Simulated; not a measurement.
# Simulated XPS, UPS and emission spectra of Ca2CO4, part 2 of 2

What would valence photoemission of Ca2CO4 look like, and what sets its shape?

DFT, PBE, plane-wave PAW, default files, scalar-relativistic (the session's first sound run).

So far. Step 2 (The base run): At this lattice the functional leaves a pressure of 23.5 GPa, which widens the bands against the functional's own equilibrium. Step 3 (With PBEsol): At this level the gap is 5.54 eV on the path.

## 4. With RPBE

This step: DFT, RPBE, plane-wave PAW, default files, scalar-relativistic.

The run is repeated with RPBE on the same cell, to see how much the levels hang on the functional.

input.yaml

```yaml
crystal:
  lattice:
    - [6.2609, 0.0, 0.0]
    - [0.0, 4.8594, 0.0]
    - [0.0, 0.0, 8.4881]
  atoms:
    - { symbol: Ca, position: [0.85001, 0.75, 0.0924] }
    - { symbol: Ca, position: [0.64999, 0.25, 0.5924] }
    - { symbol: Ca, position: [0.35001, 0.75, 0.4076] }
    - { symbol: Ca, position: [0.14999, 0.25, 0.9076] }
    - { symbol: Ca, position: [0.51041, 0.75, 0.81396] }
    - { symbol: Ca, position: [0.98959, 0.25, 0.31396] }
    - { symbol: Ca, position: [0.01041, 0.75, 0.68604] }
    - { symbol: Ca, position: [0.48959, 0.25, 0.18604] }
[... 16 atom lines left out ...]
    - { symbol: C, position: [0.76964, 0.75, 0.41963] }
    - { symbol: C, position: [0.73036, 0.25, 0.91963] }
    - { symbol: C, position: [0.26964, 0.75, 0.08037] }
    - { symbol: C, position: [0.23036, 0.25, 0.58037] }
kpoints:
  mp_grid: { grid: [4, 4, 4] }
  band_path:
    path:
      - [0.0, 0.0, 0.0]
      - [0.5, 0.0, 0.0]
      - [0.5, 0.5, 0.0]
      - [0.0, 0.5, 0.0]
      - [0.0, 0.0, 0.0]
      - [0.0, 0.0, 0.5]
      - [0.5, 0.0, 0.5]
      - [0.5, 0.5, 0.5]
      - [0.0, 0.5, 0.5]
      - [0.0, 0.0, 0.5]
    npoints: 6
scf:
  occupations: { method: fermi_dirac, width: 0.02 }
  n_extra_bands: 40
hamiltonian:
  xc: rpbe
  pseudopotentials: { kind: paw }
output:
  forces: true
  stress: true
  dos:
    projected:
      site_lists:
        Ca1: [0, 1, 2, 3]
        Ca5: [4, 5, 6, 7]
        O9: [8, 9, 10, 11]
        O13: [12, 13, 14, 15]
        O17: [16, 17, 18, 19, 20, 21, 22, 23]
        C25: [24, 25, 26, 27]
    de: 0.05
    e_range: [-36, 12]
    nscf_kmesh: { grid: [6, 8, 4] }
  fatbands: true
```

Command:

```
$ dft run input.yaml --threads 4 --pin off --max-ram 8192MiB --backend cpu --events-out ev --progress --plain --runs-dir out
```

Run time: 68 s. Hardware: 4 threads of AMD EPYC 7B13 (Zen 3), shared host; peak memory 1.7 GiB; 4.5 min of CPU time.

This step gave:

```
free energy                                    : -24705.9043 eV
Fermi energy                                   : 13.24 eV
pressure                                       : 29.33 GPa
gap on the k-mesh                              : 5.698 eV
share of occupied states in no projected shell : 0.0149 of the occupied states in the window
gap on the path                                : 5.698 eV
least direct gap on the path                   : 5.698 eV
valence top on path                            : 0 eV
```

The electronic bands at the labelled points (eV, zero at the valence-band maximum; v1 is the highest filled band, c1 the lowest empty one):

```csv
point,v4,v3,v2,v1,c1
Γ,-0.26,-0.23,-0.05,0.00,5.70
halfway,-0.38,-0.24,-0.20,-0.03,5.80
X,-0.56,-0.56,-0.11,-0.11,6.16
halfway,-0.64,-0.64,-0.40,-0.40,6.19
S,-0.67,-0.67,-0.67,-0.67,6.54
halfway,-0.55,-0.55,-0.45,-0.45,6.50
Y,-0.38,-0.38,-0.33,-0.33,6.54
halfway,-0.62,-0.27,-0.26,-0.17,6.01
Γ,-0.26,-0.23,-0.05,0.00,5.70
halfway,-0.33,-0.32,-0.14,-0.04,5.89
Z,-0.46,-0.46,-0.14,-0.14,6.05
halfway,-0.50,-0.50,-0.26,-0.26,6.24
U,-0.49,-0.49,-0.40,-0.40,6.35
halfway,-0.58,-0.58,-0.52,-0.52,6.39
R,-0.55,-0.55,-0.55,-0.55,6.45
halfway,-0.53,-0.53,-0.28,-0.28,6.38
T,-0.50,-0.50,-0.12,-0.12,6.40
halfway,-0.41,-0.41,-0.22,-0.22,6.20
Z,-0.46,-0.46,-0.14,-0.14,6.05
```

Of the projections kept (Ca s, O s, O p, C s, C p, not projected), the largest for each band there; the rest of the weight can lie on other orbitals:

```csv
point,v4,v3,v2,v1,c1
Γ,O p 0.99,O p 0.98,O p 0.99,O p 0.99,not projected 0.97
X,O p 0.96,O p 0.96,O p 0.99,O p 0.99,not projected 0.82
S,O p 0.96,O p 0.96,O p 0.96,O p 0.96,not projected 0.90
Y,O p 0.97,O p 0.97,O p 0.98,O p 0.98,not projected 0.94
Γ,O p 0.99,O p 0.98,O p 0.99,O p 0.99,not projected 0.97
Z,O p 0.97,O p 0.97,O p 0.98,O p 0.98,not projected 0.95
```

The DOS has structure finer than the step of the table below, so its rows give means over 2 eV, whole bins alone (the curve runs from -24.0 to 8.93 eV). Peaks (eV: height): total -22.4: 42.6, -19.4: 31.2, -19.0: 39.1, -6.3: 32.2; O 2p -2.0: 27.1, -1.0: 23.6, -0.8: 22.8, -0.6: 24.6; O 2s -22.4: 20.5, -20.2: 5.34, -18.0: 14.8, -8.3: 5.90; C 2p -18.0: 4.05, -6.8: 3.53, -6.3: 6.03, -6.1: 5.18; Ca 3d* 6.4: 19.0, 6.8: 19.6, 7.7: 25.8.

* holds the states left over by the projection beside any projected weight of its own. Table of DOS by E, zero at the valence-band maximum; means over each step; 7 of 9 lines; values in states/eV/cell:

```csv
E (eV),total,O 2p,O 2s,C 2p,Ca 3d*,Ca 4s,Ca 4p
-22,4.00,0.379,1.92,0.00753,0,0.279,0
-20,15.8,0.307,2.22,0.727,0,0.125,0
-18,19.4,0.426,6.52,1.77,0,0.0964,0
-16,0.875,0.0238,0.396,0.108,0,0.00253,0
-14,0,0,0,0,0,0,0
-12,0,0,0,0,0,0,0
-10,0.109,0.0575,0.0187,4.4e-4,5.7e-4,0.0130,0.00207
-8,4.11,2.17,1.11,0.0601,0.0548,0.179,0.0811
-6,11.8,7.60,1.41,2.24,0.204,0.154,0.166
-4,5.95,5.42,0.0444,0.0166,0.169,0.221,0.0712
-2,17.6,16.5,0.105,0.0370,0.636,0.202,0.163
0,8.46,8.14,0.0194,0.0124,0.245,0.0105,0.0233
2,0,0,0,0,0,0,0
4,0,0,0,0,0,0,0
6,7.88,0.258,0.0894,0.243,7.02,0.236,0.00299
```

Maxima picked by a test of local sharpness, so broad peaks and shoulders can be missing; peaks within 0.45 eV of a curve's cut are left out. Valence peaks, by row:

```csv
photon energy (eV),binding energy (eV),height (% of the maximum within 13 eV),main shell,its share (%)
21.2,8.293,23.01,O 2p,89.8
21.2,6.293,80.7,O 2p,73.8
21.2,3.343,66.19,O 2p,96.02
21.2,2.643,70.97,O 2p,95.99
21.2,1.893,92.12,O 2p,95.3
21.2,0.9433,100,O 2p,95.86
150,22.39,41.14,O 2s,56.82
150,19.04,163.6,Ca 3p,83.73
150,17.59,114.2,O 2s,52.64
150,8.293,44.36,O 2p,46.93
150,6.293,84.83,O 2p,70.7
150,3.343,67.15,O 2p,95.3
150,2.643,72.11,O 2p,95.13
150,1.893,92.31,O 2p,95.76
150,0.9433,100,O 2p,96.52
1487,22.39,147,O 2s,63.61
1487,19.09,690.4,Ca 3p,86.45
1487,17.59,458.8,O 2s,52.4
1487,8.243,93.67,O 2s,79.1
1487,6.293,100,O 2s,75.94
1487,3.343,29.73,O 2p,71.59
1487,2.643,31.67,O 2p,72.03
1487,1.893,35.04,O 2p,83.9
1487,0.9933,36.26,O 2p,88.25
5415,22.39,150.9,O 2s,70.53
5415,19.04,518,Ca 3p,79.31
5415,17.59,424.9,O 2s,64.42
5415,8.243,100,O 2s,84.35
5415,6.293,96.67,O 2s,89.44
5415,3.393,18.34,Ca 4s,35.47
5415,2.643,18.54,O 2p,35.99
5415,1.893,14.96,O 2p,57.47
5415,1.043,13.68,O 2p,67.77
```

Spectra as before, but with a recipe of its own (widths, and in some runs the light), which changes peak heights and what is resolved: Gaussian 0.3 eV, Lorentzian 0.1 eV plus 0.03 times the binding energy, unpolarised light, analyser at 90°, Fermi edge at 77 K; some photon energies differ too.

Side by side:

```csv
quantity,this run,base run,difference
gap on the path (eV),5.6981,5.6166,0.0815
least direct gap on the path (eV),5.6981,5.6174,0.0807
gap on the k-mesh (eV),5.6981,5.6174,0.0806
```

The two runs differ clearly in the gap on the path: 5.70 eV against 5.62 eV.

At this level the gap is 5.70 eV on the path.

## 5. Other settings: scf.lower_state_search = "standard"

This step: DFT, PBE, plane-wave PAW, default files, scalar-relativistic; changed: scf.lower_state_search = "standard".

Some settings are changed to see whether the read-outs move.

Changes to input.yaml since step 4:

```diff
@@ -36,15 +36,2 @@
   mp_grid: { grid: [4, 4, 4] }
-  band_path:
-    path:
-      - [0.0, 0.0, 0.0]
-      - [0.5, 0.0, 0.0]
-      - [0.5, 0.5, 0.0]
-      - [0.0, 0.5, 0.0]
-      - [0.0, 0.0, 0.0]
-      - [0.0, 0.0, 0.5]
-      - [0.5, 0.0, 0.5]
-      - [0.5, 0.5, 0.5]
-      - [0.0, 0.5, 0.5]
-      - [0.0, 0.0, 0.5]
-    npoints: 6
 scf:
@@ -52,4 +39,5 @@
   n_extra_bands: 40
+  lower_state_search: standard
 hamiltonian:
-  xc: rpbe
+  xc: pbe
   pseudopotentials: { kind: paw }
@@ -70,2 +58 @@
     nscf_kmesh: { grid: [6, 8, 4] }
-  fatbands: true
```

Elapsed: 44 s, on 4 threads; peak memory 1.7 GiB.

A gap read on the k-mesh alone can miss the band edges.

This step gave:

| Property | Result |
| --- | --- |
| free energy | -24640.9496 eV |
| Fermi energy | 13.04 eV |
| pressure | 23.54 GPa |
| gap on the k-mesh | 5.617 eV |
| share of occupied states in no projected shell | 0.0152 of the occupied states in the window |

Maxima picked by a test of local sharpness, so broad peaks and shoulders can be missing; peaks within 0.45 eV of a curve's cut are left out. Valence peaks, by row:

```csv
photon energy (eV),binding energy (eV),height (% of the maximum within 13 eV),main shell,its share (%)
21.2,8.183,17.97,O 2p,85.56
21.2,6.333,64.6,O 2p,72
21.2,1.833,88.72,O 2p,95.75
21.2,0.9332,100,O 2p,96.23
60,22.23,8.35,O 2s,51.95
60,17.58,19.81,O 2s,66.44
60,8.233,21.83,O 2p,71.12
60,6.333,58.22,O 2p,80.6
60,1.833,88.73,O 2p,96.57
60,0.9332,100,O 2p,97.06
1487,18.93,602,Ca 3p,79.21
1487,8.233,82.69,O 2s,77.39
1487,6.283,100,O 2s,79.78
1487,2.633,33.32,O 2p,59.33
1487,1.883,34.83,O 2p,72.01
1487,0.9832,35.98,O 2p,79.05
9252,22.13,114.8,O 2s,66.5
9252,18.78,341.4,Ca 3p,56.2
9252,17.68,345.3,O 2s,66.38
9252,8.233,87.94,O 2s,83.61
9252,6.283,100,O 2s,91.66
9252,3.333,21.98,Ca 4s,44.17
9252,2.733,21.36,O 2s,43.91
```

Spectra as before, but with a recipe of its own (widths, and in some runs the light), which changes peak heights and what is resolved: Gaussian 0.35 eV, Lorentzian 0.2 eV plus 0.08 times the binding energy, linear light, analyser at 10°, Fermi edge at 300 K; some photon energies differ too.

The gap on the k-mesh moves by 0.00 eV at most against the base run, and the converged energy is the same to the last digits.

## 6. Outcome

| Item | Value |
| --- | --- |
| least gap on the mesh and the path | 5.62 eV |
| strongest listed peak within 13 eV of the zero, at 1486.7 eV | 6.3 eV binding, mostly O 2s |
| strongest listed peak within 13 eV of the zero, at 21.2 eV | 0.9 eV binding, mostly O 2p |
| PBE (70 s on 4 threads) | gap 5.62 eV, highest Al Kα peak within 13 eV at 6.3 eV (O 2s) |
| PBEsol (67 s on 4 threads) | gap 5.54 eV, highest Al Kα peak within 13 eV at 6.4 eV (O 2s) |
| RPBE (68 s on 4 threads) | gap 5.70 eV, highest Al Kα peak within 13 eV at 6.3 eV (O 2s) |
| other settings (44 s on 4 threads) | gap 5.62 eV, highest Al Kα peak within 13 eV at 6.3 eV (O 2s) |

In words: Ca2CO4 is an insulator or semiconductor at the base level (gap 5.62 eV), and its valence spectrum changes with photon energy as the shells' cross sections do. At 21.2 eV the valence spectrum has its highest listed peaks within 10.8 eV at 0.9 eV (O 2p) and 6.3 eV (O 2p). At 1486.7 eV the valence spectrum has its highest listed peaks within 13 eV at 1.0 eV (O 2p), 6.3 eV (O 2s) and 8.2 eV (O 2s), and the deeper Ca 3p line at 19.0 eV is higher still (without the spin–orbit splitting that a measurement shows). The shell named is the one with most of the intensity, cross sections included, not always the one with most states there. In the main run, from 1486.7 eV towards hard X-rays the O 2s share grows by 15 points, as its cross section falls more slowly with photon energy than those of the shells it gains on. With PBEsol, the gap on the path moves from 5.62 to 5.54 eV. With RPBE, the gap on the path moves from 5.62 to 5.70 eV. At 21.2 eV the area is led by O 2p (91 %), at 9251.7 eV by Ca 3p (50 %), a shell that the model's window at 21.2 eV leaves out. Kohn–Sham levels aren't quasiparticle energies, so peak positions are approximate. Each run has its own recipe for the spectra (widths, photon energies, in some runs the light), so peak heights and places can differ between runs for that reason too. Semilocal Kohn–Sham gaps are too small as a rule.

[Logs are printed without paths, hosts, clocks, repeated set-up lines and the standing remarks that a program may print on its own settings, such as how far it seeks lower states.]

[Hosts, paths, dates, database ids (printed as entryN), source tags and the programs' standing remarks are cut or masked in the printed files.]

[Maps of the electrostatic potential energy from the program leave out the sawtooth potential of an applied field or a dipole correction, so their vacuum need not be flat; work functions include it.]

[Peak lists hold at most the 14 tallest peaks of each spectrum; further lines can be left out.]
